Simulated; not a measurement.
# KTaO3: what the settings do to the optical spectrum, part 2 of 2

Aim: to see which settings the spectrum of KTaO3 depends on, and what each costs.

DFT, PBE, plane-wave PAW, default files, scalar-relativistic, independent-particle optical response without local fields.

So far, electronic dielectric constant ε∞, mean over x, y and z (by symmetry where fewer were run): step 2 (spectrum, PBE, no local fields) 5.46; step 3 (static response on the run's mesh, 7×7×7, PBE, local fields) 5.34.

### 7. One more variant

In this try the input is made faulty on purpose, to show what that does.

This step: DFT, PBE, plane-wave PAW, default files, scalar-relativistic, independent-particle optical response without local fields.

The cell differs from the one that the last finished run ended in (a 3.988 → 3.191 Å, b 3.988 → 3.191 Å, c 3.988 → 3.191 Å).

input.yaml reads:

```yaml
crystal:
  lattice:
    - [3.19064, 0.0, 0.0]
    - [0.0, 3.19064, 0.0]
    - [0.0, 0.0, 3.19064]
  atoms:
    - { symbol: Ta, position: [0.0, 0.0, 0.0] }
    - { symbol: K, position: [0.5, 0.5, 0.5] }
    - { symbol: O, position: [0.0, 0.0, 0.5] }
    - { symbol: O, position: [0.0, 0.5, 0.0] }
    - { symbol: O, position: [0.5, 0.0, 0.0] }
kpoints:
  mp_grid: { grid: [6, 6, 6] }
scf:
  occupations: { method: fixed }
  max_iter: 80
hamiltonian:
  xc: pbe
  pseudopotentials: { kind: paw }
output:
  optics:
    e_range: [0, 30]
    de: 0.05
    sigma: 0.1
    nscf_kmesh: { grid: [6, 6, 6] }
    bands: auto
```

Started as:

```
> dft run input.yaml --threads 2 --pin off --max-ram 5120MiB --backend cpu --events-out ev --progress --plain --runs-dir out
```

Numbers of over 12 decimals in the logs are rounded to 6 here.

Output:

```text
Engine: dft, aarch64-unknown-linux-gnu
Pseudopotentials: kind: paw
Pseudopotential: Ta, paw, valence charge 13, recommended cutoff 420 eV (normal), Ta.paw
Pseudopotential: K, paw, valence charge 9, recommended cutoff 420 eV (normal), K.paw
Pseudopotential: O, paw, valence charge 6, recommended cutoff 420 eV (normal), O.paw
Functional definition: PBE
  parameter kappa = 0.804
  parameter beta = 0.066725
  exchange = pbe_x(kappa = kappa, mu = beta*pi^2/3)
  correlation = pbe_c(beta = beta)
Crystal: 5 atoms, lattice volume = 32.481 Å³
Basis set: ecut = 420 eV, 619 PW (Γ)
Bands: 25, of which v1, the nominal top of the filled ones, is band 20 counted from 1 (19 counted from 0)
Symmetry: 48 space group operations
Space group: Pm-3m (ITA 221), of the structure as read, at distance tolerance 3.2e-5 Å
k-points: 20 of 216
Non-local potential: Ta, projectors of the file, l = 0: 3, l = 1: 2, l = 2: 2, l = 3: 1
Non-local potential: K, projectors of the file, l = 0: 3, l = 1: 2, l = 2: 2
Non-local potential: O, projectors of the file, l = 0: 2, l = 1: 2, l = 2: 1
PAW form: soft (Blöchl's): semilocal exchange-correlation on the pseudo side does not see the compensation charge
PAW one-centre angular grid: Ta, 590 points (default); XC on 64 Gauss nodes
PAW one-centre angular grid: K, 110 points (default); XC on 64 Gauss nodes
PAW one-centre angular grid: O, 110 points (default); XC on 64 Gauss nodes
Initial density: superposition of atomic densities (neutral atoms: chi_scale 0, normalization atom), corrected by the library's trained network
Initial wavefunctions: pseudopotential atomic-orbital guess
Functional: x = pbe(κ = 0.804, μ = 0.219515), c = pbe(β = 0.066725)
SCF iter   1: F=—  HF=-13146.032997 eV  |F-HF|=—  |Δ(HF+E_count)|=         —  Δρ=4.25e-2  dr2=4.47e-1  ethr=1.77e-3  ⟨swp⟩=5.8  Hψ=2365  notcnv=0  defer=51
preconditioner: auto → Resta (q_TF=auto, 2.825 Å⁻¹)  ε∞=4.2  [insulator: Δε(μ)=0.443 eV  Ē_g=22.594 eV  n_scr=18 (ndim 8)  ℏωp=40.2 eV  f_vac=0.000  ε∞_Penn≈4.2]
SCF iter   2: F=—  HF=-13145.908868 eV  |F-HF|=—  |Δ(HF+E_count)|=   1.24e-1  Δρ=2.08e-2  dr2=1.26e-1  ethr=1.12e-3  ⟨swp⟩=2.0  Hψ=712  notcnv=0  defer=51
SCF iter   3: F=—  HF=-13145.862041 eV  |F-HF|=—  |Δ(HF+E_count)|=   4.68e-2  Δρ=1.36e-2  dr2=3.21e-2  ethr=3.15e-4  ⟨swp⟩=3.0  Hψ=834  notcnv=0  defer=53
SCF iter   4: F=—  HF=-13145.855938 eV  |F-HF|=—  |Δ(HF+E_count)|=   6.10e-3  Δρ=1.94e-3  dr2=7.67e-4  ethr=8.03e-5  ⟨swp⟩=2.2  Hψ=894  notcnv=0  defer=53
SCF iter   5: F=—  HF=-13145.855945 eV  |F-HF|=—  |Δ(HF+E_count)|=   6.50e-6  Δρ=3.76e-4  dr2=2.20e-5  ethr=1.92e-6  ⟨swp⟩=2.1  Hψ=813  notcnv=0  defer=53
SCF iter   6: F=—  HF=-13145.855959 eV  |F-HF|=—  |Δ(HF+E_count)|=   1.38e-5  Δρ=5.48e-5  dr2=4.41e-7  ethr=5.49e-8  ⟨swp⟩=2.0  Hψ=810  notcnv=0  defer=45
[...]
WARN: a fill by count may have filled part of one level: at k-index 1 the highest filled band, 24.483629 eV, and the lowest empty band, 24.483629 eV, stand 2.487e-14 eV apart, within the solve's uncertainty, 3.162e-6 eV. If they are one level, whatever splits it, however little, can move the result. A smearing (`scf.occupations.method` with a `width`) well over the split that the run's distortions make, where the dec [...]
SCF 1 converged in 10 iterations: F = -13145.855960 eV  dr2 = 3.37e-13
[...]
NSCF: frozen V_eff on 20 k-points
WARN: output.optics: the band pass at 82 bands failed: optics analysis refused: output.optics: at fractional k = (0.000000, 0.000000, 0.166667) (k-point 1, solve channel 0) the direct gap between bands 19 and 20 (all counted from 0) is 1.243e-13 eV. It must reach both output.optics.direct_gap_floor, 1.000e-3 eV, and the eigensolver's uncertainty on these two levels, 1.295e-7 eV. The gap is under the eigensolver's unc [...]
NSCF: frozen V_eff on 20 k-points
WARN: output.optics: not made: optics analysis refused: output.optics: at fractional k = (0.000000, 0.000000, 0.166667) (k-point 1, solve channel 0) the direct gap between bands 19 and 20 (all counted from 0) is 1.243e-13 eV. It must reach both output.optics.direct_gap_floor, 1.000e-3 eV, and the eigensolver's uncertainty on these two levels, 7.683e-7 eV. The gap is under the eigensolver's uncertainty, and their sum  [...]
SCF converged after 10 iterations
Free energy (F): -13145.855960 eV
Harris-Foulkes:  -13145.855960 eV  (|F-HF|=3.64e-12)
Internal energy: -13145.855960 eV  (E = F + TS)
E sigma→0 (E₀):  -13145.855960 eV
Fermi energy:    24.524548 eV
--- Per-component energies (eV) ---
  E_band       = 247.860557
  E_kinetic    = 1283.732172
  E_local      = -1375.714464  (includes V_loc(G=0)·N_el)
  E_nonlocal   = 203.876166
  E_hartree    = 552.998955
  E_xc         = -603.980519
  E_vxc        = -689.849142  (∫ρ·V_xc dr)
  E_paw        = -9680.105421  (= ΣΔE_a)
  E_vpaw       = -280.190959  (= ΣTr[D̂ρ^β])
  E_aug_tail   = 0.008879  (compensation charges beyond the density's cutoff)
  E_ewald      = -3526.671727
  E_smearing   = -0.000000  (= −TS)
  E_closure    = 0.000000  (closes the sum)
  Σ components = -13145.855960   (vs F -13145.855960, Δ=0.00e0)
--- Band table (eV; the first three rows and the last of 20) ---
  k-point 0: bands = [... 16 lower, 20.1038, 24.2462, 24.2462, 24.2462, 24.5075, 24.5075, 24.5075, 28.8162, ... 1 higher]
  k-point 1: bands = [... 16 lower, 19.6365, 21.9026, 24.4278, 24.4836, 24.4836, 26.1662, 26.1662, 29.6846, ... 1 higher]
  k-point 2: bands = [... 16 lower, 18.5239, 18.6896, 24.4779, 24.4779, 24.8414, 29.6877, 29.6877, 31.5839, ... 1 higher]
  k-point 19: bands = [... 16 lower, 16.7153, 21.3539, 21.3539, 21.3539, 32.3049, 32.3049, 32.3049, 35.5488, ... 1 higher]
Error: optics analysis refused: output.optics: at fractional k = (0.000000, 0.000000, 0.166667) (k-point 1, solve channel 0) the direct gap between bands 19 and 20 (all counted from 0) is 1.243e-13 eV. It must reach both output.optics.direct_gap_floor, 1.000e-3 eV, and the eigensolver's uncertainty on these two levels, 7.683e-7 eV. The gap is under the eigensolver's uncertainty, and their sum is under the floor. If t [...]
```

The job ended after 2.8 s (2 threads of Arm Neoverse V2, shared host; peak memory 0.29 GiB).

Reading the cycles: dr2 is the Hartree energy of the density residual (eV), the measure of convergence; HF is the Harris–Foulkes estimate of the energy, which meets the free energy F at convergence.

The run stopped after its SCF cycle had converged; no result of it is taken.

The program's message: “Error: optics analysis refused: output.optics: at fractional k = (0.000000, 0.000000, 0.166667) (k-point 1, solve channel 0) the direct gap between bands 19 and 20 (all counted from 0) is 1.243e-13 eV …”

The fault put into the input: a lattice far too small (crystal.lattice).

The base run's input doesn't have this fault.

### 8. The ladder

Missteps, static runs and runs along another axis are left out of this table.

Times are for 2 threads of Arm Neoverse V2, shared host. The runs compared:

```csv
no.,run,least direct gap on the mesh (eV),"absorption onset, first axis (α over 10⁴ cm⁻¹, or the direct gap if that lies higher) (eV)","electronic dielectric constant ε∞, mean over x, y and z (by symmetry where fewer were run)",time,memory (GiB)
1,spectrum,2.832,2.832,5.461,26 s,0.78
2,bands for a narrow window,2.832,2.832,5.460,12 s,0.56
3,"volume, -4 %",2.898,2.898,5.383,26 s,0.78
4,spin-orbit coupling,2.633,2.718,5.465,2.2 min,1.3
```

### 9. Summary of results

| Property | Result |
| --- | --- |
| electronic dielectric constant ε∞, mean over x, y and z (by symmetry where fewer were run) (independent particles) | 5.46 |
| absorption onset, first axis (α over 10⁴ cm⁻¹, or the direct gap if that lies higher) | 2.83 eV |
| main peak of Im epsilon, first axis | 6.10 eV |
| photocurrent from vertical transitions in a film 500 nm thick on a perfect mirror (two passes), AM1.5G, no front reflection, all carriers collected | 2.77 mA/cm² |
| electronic dielectric constant ε∞, mean over x, y and z (by symmetry where fewer were run) (static response on the run's mesh, 7×7×7) | 5.34 |

**Reading.** ε∞, missteps apart, moves most in “volume, -4 %” (-1 %). It changes by under 1 % in “spin-orbit coupling” and “bands for a narrow window”. Absorption passes 10⁴ cm⁻¹ from the direct gap on, 2.83 eV, inside the visible range. With local fields and the functional's kernel the static response is 5.34 against 5.46 for independent particles (-2 %). Across the runs of step 8 the least direct gap on the mesh runs from 2.63 eV (spin-orbit coupling) to 2.90 eV (volume, -4 %), while the wall time spans a factor of 11. In the base spectrum excitons and phonon-assisted transitions are missing, and so are local fields; PBE gaps are as a rule too small, which pulls the onset down and ε∞ up. In the base run ε includes the program's bounded estimate of what the bands above those summed add. Spin-orbit coupling is left out of the base run although heavy atoms are present.

[Logs are printed without paths, hosts, clocks, repeated set-up lines and the standing remarks that a program may print on its own settings, such as how far it seeks lower states.]

[Hosts, paths, dates, database ids (printed as entryN), source tags and the programs' standing remarks are cut or masked in the printed files.]
